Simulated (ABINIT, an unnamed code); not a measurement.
# NaCl (Fm-3m): Bethe-Salpeter spectra with ABINIT, part 2 of 2

Aim: the absorption spectrum of NaCl (Fm-3m) with electron-hole interaction, and what each part of the kernel does.

ABINIT 10.8.3.22 (patched build) and the unnamed code; PBE and many-body steps on it, plane waves. Known limits of the many-body steps: not at the basis limit; coarse k mesh; bindings not settled in the k mesh.

So far. Step 9 (Dielectric constant by perturbation theory): The field response gives a mean ε∞ of 2.51, which the model screening below takes as its input. Step 11 (Empty states on the mesh, 4×4×4 mesh, 22 bands): On this mesh the gap is 5.316 eV.

The database entry behind the starting cell differs from later determinations by our own check (an axis about 0.4 % short against later determinations), so it need not match the best structure at ambient conditions.

## (12) Shifted k mesh (4×4×4)

This step: Bethe-Salpeter equation on PBE with a scissors shift, plane waves, norm-conserving pseudopotentials.

run.abi reads:

```
acell 3*1.0 Angstrom
rprim 
  0.000000000000 2.810000000000 2.810000000000
  2.810000000000 0.000000000000 2.810000000000
  2.810000000000 2.810000000000 0.000000000000
ntypat 2
znucl 11 17
natom 2
typat 1 2
xred 
  0.000000000000 0.000000000000 0.000000000000
  0.500000000000 0.500000000000 0.500000000000
pp_dirpath "pseudos"
pseudos "Na.upf, Cl.upf"
ecut 38
ngkpt 4 4 4
nshiftk 1
shiftk 0.11 0.21 0.31
kptopt 3
chksymbreak 0
istwfk *1
occopt 1
irdwfk 1
optdriver 99
bs_calctype 1
mbpt_sciss 2.768 eV
bs_loband 6
nband 11
bs_exchange_term 1
bs_coulomb_term 21
bs_coupling 0
bs_algorithm 2
bs_freq_mesh 0 14 0.1 eV
zcut 0.15 eV
ecuteps 3
ecutwfn 19
inclvkb 2
mdf_epsinf 2.51
irdden 1
bs_haydock_niter 300
bs_haydock_tol -0.02 0
indata_prefix "in"
outdata_prefix "out"
tmpdata_prefix "tmp"
```

Launch:

```sh
abinit run.abi > log
```

This step gave:

| Item | Value |
| --- | --- |
| direct gap of the transition levels | 8.084 eV |
| transitions in the window | 576 |
| Coulomb term of one mesh cell | 1.149 eV |

## (13) Empty states on the mesh, 6×6×6 mesh, 22 bands

This step: DFT, PBE, plane waves, norm-conserving pseudopotentials.

run.abi reads:

```
acell 3*1.0 Angstrom
rprim 
  0.000000000000 2.810000000000 2.810000000000
  2.810000000000 0.000000000000 2.810000000000
  2.810000000000 2.810000000000 0.000000000000
ntypat 2
znucl 11 17
natom 2
typat 1 2
xred 
  0.000000000000 0.000000000000 0.000000000000
  0.500000000000 0.500000000000 0.500000000000
pp_dirpath "pseudos"
pseudos "Na.upf, Cl.upf"
ecut 38
ngkpt 6 6 6
nshiftk 1
shiftk 0.11 0.21 0.31
kptopt 3
chksymbreak 0
iscf -2
irdden 1
istwfk *1
nband 22
nbdbuf 4
tolwfr 1e-09
nstep 60
prtvol 0
indata_prefix "in"
outdata_prefix "out"
tmpdata_prefix "tmp"
```

Launch:

```sh
abinit run.abi > log
```

This step gave:

| Quantity | Value |
| --- | --- |
| gap | 5.225 eV |
| k of the valence top | 0.0183, 0.035, 0.0517 |
| k of the conduction bottom | 0.0183, 0.035, 0.0517 |
| least direct gap | 5.225 eV |
| k points computed | 216 |
| lowest point of the top converged band, above the valence top | 17.36 eV |

On this mesh the gap is 5.225 eV.

## (14) Denser, shifted k mesh (6×6×6)

This step: Bethe-Salpeter equation on PBE with a scissors shift, plane waves, norm-conserving pseudopotentials.

run.abi, as its differences from that of step 13:

```diff
@@ -20,10 +20,23 @@
 chksymbreak 0
-iscf -2
+istwfk *1
+occopt 1
+irdwfk 1
+optdriver 99
+bs_calctype 1
+mbpt_sciss 2.768 eV
+bs_loband 6
+nband 11
+bs_exchange_term 1
+bs_coulomb_term 21
+bs_coupling 0
+bs_algorithm 2
+bs_freq_mesh 0 14 0.1 eV
+zcut 0.15 eV
+ecuteps 3
+ecutwfn 19
+inclvkb 2
+mdf_epsinf 2.51
 irdden 1
-istwfk *1
-nband 22
-nbdbuf 4
-tolwfr 1e-09
-nstep 60
-prtvol 0
+bs_haydock_niter 300
+bs_haydock_tol -0.02 0
 indata_prefix "in"
```

Launch:

```sh
abinit run.abi > log
```

This step gave:

```
direct gap of the transition levels : 7.993 eV
transitions in the window           : 1944
Coulomb term of one mesh cell       : 0.7660 eV
```

## (15) Window without empty bands

run.abi, as its differences from that of step 14:

```diff
@@ -15,6 +15,6 @@
 ecut 38
-ngkpt 6 6 6
+ngkpt 4 4 4
 nshiftk 1
-shiftk 0.11 0.21 0.31
-kptopt 3
+shiftk 0 0 0
+kptopt 1
 chksymbreak 0
@@ -27,16 +27,13 @@
 bs_loband 6
-nband 11
+nband 8
 bs_exchange_term 1
-bs_coulomb_term 21
+bs_coulomb_term 11
 bs_coupling 0
-bs_algorithm 2
-bs_freq_mesh 0 14 0.1 eV
+bs_algorithm 1
+bs_freq_mesh 0 11 0.1 eV
 zcut 0.15 eV
-ecuteps 3
+ecuteps 3.6
 ecutwfn 19
 inclvkb 2
-mdf_epsinf 2.51
-irdden 1
-bs_haydock_niter 300
-bs_haydock_tol -0.02 0
+irdscr 1
 indata_prefix "in"
```

Launch:

```sh
abinit run.abi > log
```

The run stopped with an error.

The program's words: BSp%nbnds cannot be smaller than homo while BSp%nbnds = 8 and Dtset%nelect =    16.00

The fault put into this input: window without empty bands.

## (16) The runs together

```tsv
run	mesh	transitions	broadening (eV)	direct gap (eV)	lowest state (eV)	binding (eV)	mesh cell's term (eV)	tallest peak (eV)	height
excitons	4×4×4	576	0.15	7.918	6.602	1.316	1.228	7.90	7.20
triplet (no exchange term)	4×4×4	384	0.15	7.918	6.559	1.359	1.228	-	-
beyond Tamm-Dancoff	4×4×4	384	0.15	7.918	6.610	1.308	1.228	7.90	7.04
RPA with local fields (no direct term)	4×4×4	576	0.15	7.918	-	-	-	11.50	6.93
model screening	4×4×4	576	0.15	7.918	-	-	1.149	8.00	7.08
shifted k mesh (4×4×4)	4×4×4	576	0.15	8.084	-	-	1.149	7.90	4.93
denser, shifted k mesh (6×6×6)	6×6×6	1944	0.15	7.993	-	-	0.766	7.10	4.25
```

## (17) Outcome

- excitons: lowest state 6.602 eV (not settled in the k mesh)
- triplet (no exchange term): lowest state 6.559 eV (not settled in the k mesh)
- beyond Tamm-Dancoff: lowest state 6.610 eV (not settled in the k mesh)
- RPA with local fields (no direct term): tallest peak 11.5 eV
- model screening: tallest peak 8.0 eV
- shifted k mesh (4×4×4): tallest peak 7.9 eV
- denser, shifted k mesh (6×6×6): tallest peak 7.1 eV

On the 4×4×4 mesh the lowest exciton lies at 6.602 eV, 1.316 eV below the direct gap; one cell of the mesh carries a screened Coulomb term of 1.23 eV, so this binding is not shown settled. Triplet (no exchange term), against «excitons (4×4×4)»: the lowest state moves by −0.044 eV (keys changed: nband, bs_exchange_term and bs_freq_mesh). Triplets are dark. Beyond Tamm-Dancoff, against «excitons (4×4×4)»: the lowest state moves by +0.008 eV (keys changed: nband, bs_coupling and bs_freq_mesh). RPA with local fields (no direct term), against «excitons (4×4×4)»: the tallest peak goes from 7.90 eV to 11.50 eV (keys changed: bs_coulomb_term, bs_algorithm, bs_haydock_niter and bs_haydock_tol). Model screening, against «excitons (4×4×4)»: the tallest peak goes from 7.90 eV to 8.00 eV (keys changed: bs_coulomb_term, bs_algorithm, irdscr, mdf_epsinf, irdden, bs_haydock_niter and bs_haydock_tol). Shifted k mesh (4×4×4), against «model screening (4×4×4)»: the tallest peak goes from 8.00 eV to 7.90 eV (keys changed: shiftk, kptopt and ecuteps). Denser, shifted k mesh (6×6×6), against «shifted k mesh (4×4×4)»: the tallest peak goes from 7.90 eV to 7.10 eV (keys changed: ngkpt). For «beyond Tamm-Dancoff» the program prints the energy to 0.01 eV alone, so further digits and smaller shifts mean nothing. A rigid shift treats all transitions alike. In the G0W0 table the openings from the upper filled bands to the empty bands at the same k run from +2.77 to +3.41 eV (median +3.41), where the shift is +2.77 eV, so peaks stand off by such differences. Lines within a few meV of each other can be one level split by numerical noise, or distinct levels. Screening is static and electronic alone, and only transitions inside the band window count. The 4×4×4 mesh is coarse for this cell, which bears on the long-range parts of exchange and screening.

[Paths, hosts, dates, memory and timing lines, banners, echoed tables and standing remarks are left out of the program output.]

[Logs are printed without paths, hosts, clocks, repeated set-up lines and the standing remarks that a program may print on its own settings, such as how far it seeks lower states.]

[Runs of the session that timed out or met a known fault of the program may be left out.]

[Hosts, paths, dates, database ids (printed as entryN), source tags and the programs' standing remarks are cut or masked in the printed files.]

[G0W0 gaps are taken among the corrected bands and points alone; a level outside them can change the order at an edge.]

[Where the unnamed code stands beside ABINIT at settings called matched, ABINIT's density can come from a denser mesh and the files from another edition; pairs whose starting gaps differed by over 0.03 eV were left out, so agreement reads better than it is.]
